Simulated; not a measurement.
# How many bands does the GW gap of BaZrS3 (Pnma) need?, part 2 of 2

Wanted: a G0W0 gap for BaZrS3 (Pnma) that is converged in bands and cutoff, or an estimate of the limit.

G0W0 on PBE, plane waves, PAW. Known limits of the many-body steps: not at the basis limit; no spin-orbit coupling; coarse k mesh.

So far. Step 4 (1482 empty bands, screening to 120 eV): Against the run with 2×2×2 mesh, 689 empty bands, screening to 72 eV, the gap moves by +0.09 eV.

## (5) Changing the frequency model: 2×2×2 mesh, 689 empty bands, screening to 72 eV, plasmon pole

A plasmon pole stands in for the full frequency dependence of the screening; this run shows what that costs in accuracy. Bands and cutoff differ from the step before, so it is read against an earlier run that matches them.

The input, input.yaml:

```yaml
crystal:
  lattice:
    - [7.054, 0.0, 0.0]
    - [0.0, 9.9736, 0.0]
    - [0.0, 0.0, 7.061]
  atoms:
    - { symbol: Ba, position: [0.0467139228, 0.25, 0.0083856206] }
    - { symbol: Ba, position: [0.4532860772, 0.75, 0.5083856206] }
    - { symbol: Ba, position: [0.5467139228, 0.25, 0.4916143794] }
    - { symbol: Ba, position: [0.9532860772, 0.75, 0.9916143794] }
    - { symbol: Zr, position: [0.0, 0.0, 0.5] }
    - { symbol: Zr, position: [0.5, 0.0, 0.0] }
    - { symbol: Zr, position: [0.5, 0.5, 0.0] }
    - { symbol: Zr, position: [0.0, 0.5, 0.5] }
    - { symbol: S, position: [0.9940911329, 0.25, 0.5669055681] }
    - { symbol: S, position: [0.5059088671, 0.75, 0.0669055681] }
    - { symbol: S, position: [0.4940911329, 0.25, 0.9330944319] }
    - { symbol: S, position: [0.0059088671, 0.75, 0.4330944319] }
    - { symbol: S, position: [0.2103586645, 0.9652862086, 0.7887166129] }
    - { symbol: S, position: [0.2896413355, 0.0347137914, 0.2887166129] }
    - { symbol: S, position: [0.7103586645, 0.5347137914, 0.7112833871] }
    - { symbol: S, position: [0.7896413355, 0.4652862086, 0.2112833871] }
    - { symbol: S, position: [0.7896413355, 0.0347137914, 0.2112833871] }
    - { symbol: S, position: [0.7103586645, 0.9652862086, 0.7112833871] }
    - { symbol: S, position: [0.2896413355, 0.4652862086, 0.2887166129] }
    - { symbol: S, position: [0.2103586645, 0.5347137914, 0.7887166129] }
kpoints:
  mp_grid: { grid: [2, 2, 2] }
hamiltonian:
  xc: pbe
scf:
  occupations: { method: fixed }
gw:
  n_empty_bands: 689
  ecut_chi: 72
  qp_bands: [v2, c2]
  qp_kpoints: band_edges
  screening: { model: godby_needs }
```

Started as:

```bash
$ dft run input.yaml --threads 32 --pin off --max-ram 129024MiB --backend cuda --events-out ev --progress --plain --runs-dir out --devices 1 --max-vram 157GiB  # rebuilt from the run's record
```

Numbers of over 12 decimals in the logs are rounded to 6 here.

Log:

```text
GPUs: using 1 of 1 available (devices: 1).
[...]
GPU FFT provider: cuFFT
GPU libraries: cuBLAS 13.8.1, cuFFT 12.4.0, cuSOLVER 12.3.2
[...]
Crystal: 20 atoms, lattice volume = 496.768 Å³
Basis set: ecut = 420 eV, 9753 PW (Γ)
Bands: 100, of which v1, the nominal top of the filled ones, is band 80 counted from 1 (79 counted from 0)
Symmetry: 8 space group operations
[...]
k-points: 8
[...]
1    82      9.5095   -10.4590    -4.3890   -15.4776  0.7732    10.1433    10.1392  root
[...]
7    79      7.0596   -17.4520     2.4594   -14.7556  0.7644     6.8222     6.8226  root
     7    80      7.0596   -17.4520     2.4594   -14.7556  0.7644     6.8222     6.8226  root
     7    81      9.5789   -10.6114    -4.4206   -15.6799  0.7726    10.2305    10.2268  root
     7    82      9.5789   -10.6114    -4.4206   -15.6799  0.7726    10.2305    10.2268  root
[key lines of the parts left out:]
SCF converged after 6 iterations
Free energy (F): -51395.116155 eV
Fermi energy:    7.472871 eV
```

The job ended after 10 s (1 × NVIDIA GB200 with 32 threads of Arm Neoverse V2, shared host; peak memory 3.2 GiB).

This step gave:

```yaml
bands_summed: 769
plasmon_pole_fit_frequency: 21.07 eV
rpa_eps_infinity_on_this_mesh_eigenvalues: 11.59, 12.67, 14.73
plane_waves_in_the_screening_matrix: 673
g0w0_gap_on_the_mesh: 1.704 eV
k_of_the_valence_top: 0, 0, 0
k_of_the_conduction_bottom: 0, 0, 0
starting_gap_on_the_mesh: 0.9741 eV
least_direct_g0w0_gap_on_the_computed_points: 1.704 eV
```

Against the run with 2×2×2 mesh, 689 empty bands, screening to 72 eV, the gap moves by −0.003 eV.

## (6) Changing the files: 2×2×2 mesh, 689 empty bands, screening to 72 eV, hard PAW files

Other atomic data (hard PAW) test the pseudisation: the cutoff goes from 420 to 510 eV, with the same valence electrons.

input.yaml: that of step 5 with these lines changed.

```diff
@@ -30,2 +30,3 @@
   xc: pbe
+  pseudopotentials: { kind: paw, source: dft }
 scf:
@@ -37,2 +38,2 @@
   qp_kpoints: band_edges
-  screening: { model: godby_needs }
+  screening: { model: contour_deformation }
```

Log:

```text
GPUs: using 1 of 1 available (devices: 1).
[...]
GPU FFT provider: cuFFT
GPU libraries: cuBLAS 13.8.1, cuFFT 12.4.0, cuSOLVER 12.3.2
[...]
Crystal: 20 atoms, lattice volume = 496.768 Å³
Basis set: ecut = 510 eV, 12895 PW (Γ)
Bands: 100, of which v1, the nominal top of the filled ones, is band 80 counted from 1 (79 counted from 0)
Symmetry: 8 space group operations
[...]
k-points: 8
[...]
1    82      9.5409   -10.4572    -4.4508   -15.4758  0.7263    10.1226    10.1088  root
[...]
7    79      7.0896   -17.4530     2.4613   -14.7563  0.7152     6.8521     6.8541  root
     7    80      7.0896   -17.4530     2.4613   -14.7563  0.7152     6.8521     6.8541  root
     7    81      9.6103   -10.6095    -4.4907   -15.6780  0.7255    10.2038    10.1881  root
     7    82      9.6103   -10.6095    -4.4907   -15.6780  0.7255    10.2038    10.1881  root
[key lines of the parts left out:]
SCF converged after 9 iterations
Free energy (F): -51336.800878 eV
Fermi energy:    7.502911 eV
```

Run time: 12 s. Hardware: 1 × NVIDIA GB200 with 32 threads; peak memory 3.9 GiB; 41 s of CPU time.

Numbers from this step:

| Property | Result |
| --- | --- |
| bands summed | 769 |
| RPA ε∞ on this mesh (eigenvalues) | 11.57, 12.65, 14.71 |
| plane waves in the screening matrix | 673 |
| G0W0 gap on the mesh | 1.705 eV |
| k of the valence top | 0, 0, 0 |
| k of the conduction bottom | 0, 0, 0 |
| starting gap on the mesh | 0.9756 eV |
| least direct G0W0 gap on the computed points | 1.705 eV |

Against the run with 2×2×2 mesh, 689 empty bands, screening to 72 eV, the gap moves by −0.001 eV.

## (7) Convergence and cost

Times are wall times on 1 × NVIDIA GB200 with 32 threads of Arm Neoverse V2, shared host, good to a factor of about two.

| mesh | files | frequency | bands summed | cutoff (eV) | start (eV) | G0W0 (eV) | time | host memory (GiB) |
| --- | --- | --- | --- | --- | --- | --- | --- | --- |
| 2×2×2 | default PAW | contour deformation | 323 | 36 | 0.974 | 1.707 | 5.9 s | 2.1 |
| 2×2×2 | default PAW | contour deformation | 769 | 72 | 0.974 | 1.706 | 10 s | 3.3 |
| 2×2×2 | default PAW | contour deformation | 1562 | 120 | 0.974 | 1.793 | 24 s | 6.7 |
| 2×2×2 | default PAW | plasmon pole | 769 | 72 | 0.974 | 1.704 | 10 s | 3.2 |
| 2×2×2 | hard PAW | contour deformation | 769 | 72 | 0.976 | 1.705 | 12 s | 3.9 |

How the two edges are built up, in eV (the quasiparticle level is the starting level plus Σx plus Σc less Vxc):

| run | edge | start | Σx | Σc | Vxc | Z | QP |
| --- | --- | --- | --- | --- | --- | --- | --- |
| 323 bands | valence top | 7.47 | -18.29 | 2.75 | -15.74 | 0.74 | 7.68 |
| 323 bands | conduction bottom | 8.45 | -9.57 | -3.86 | -14.36 | 0.75 | 9.38 |
| 769 bands | valence top | 7.47 | -18.29 | 2.35 | -15.74 | 0.73 | 7.28 |
| 769 bands | conduction bottom | 8.45 | -9.57 | -4.26 | -14.36 | 0.74 | 8.99 |
| 1562 bands | valence top | 7.47 | -18.29 | 2.09 | -15.74 | 0.72 | 7.02 |
| 1562 bands | conduction bottom | 8.45 | -9.57 | -4.44 | -14.36 | 0.74 | 8.81 |

## (8) Results

| Property | Result |
| --- | --- |
| 323 bands, 36 eV | 1.707 eV |
| 769 bands, 72 eV | 1.706 eV |
| 1562 bands, 120 eV | 1.793 eV |
| mesh and start | 2×2×2, PBE |

What this shows: From 323 to 1562 bands the gap moves by +0.09 eV while the time grows 4.0-fold. Σc changes by −0.66 eV at the valence top and −0.58 eV at the conduction bottom, so the levels themselves move more than the gap between them. The gap turns back along the series, so no limit is drawn from it. The plasmon-pole model gives −0.003 eV against contour deformation, 0 % of the correction, and saved no time in this program. Hard PAW files move the gap by −0.001 eV at equal bands and cutoff, +0.001 eV of it in the start. The 2×2×2 mesh is coarse for this cell (its supercell is 14 Å along the shortest edge). The RPA ε∞ on it, from the PBE start, is 11.57, 12.65 and 14.72; such meshes misread the long-range screening, most where the gap is narrow. The many-body steps are scalar-relativistic: spin-orbit coupling is not in them.

[Paths, hosts, dates, memory and timing lines, banners, echoed tables and standing remarks are left out of the program output.]

[Logs are printed without paths, hosts, clocks, repeated set-up lines and the standing remarks that a program may print on its own settings, such as how far it seeks lower states.]

[Runs of the session that timed out or met a known fault of the program may be left out.]

[Cells called generated may have been cut or substituted from an entry of the Crystallography Open Database or the Materials Project.]

[Hosts, paths, dates, database ids (printed as entryN), source tags and the programs' standing remarks are cut or masked in the printed files.]
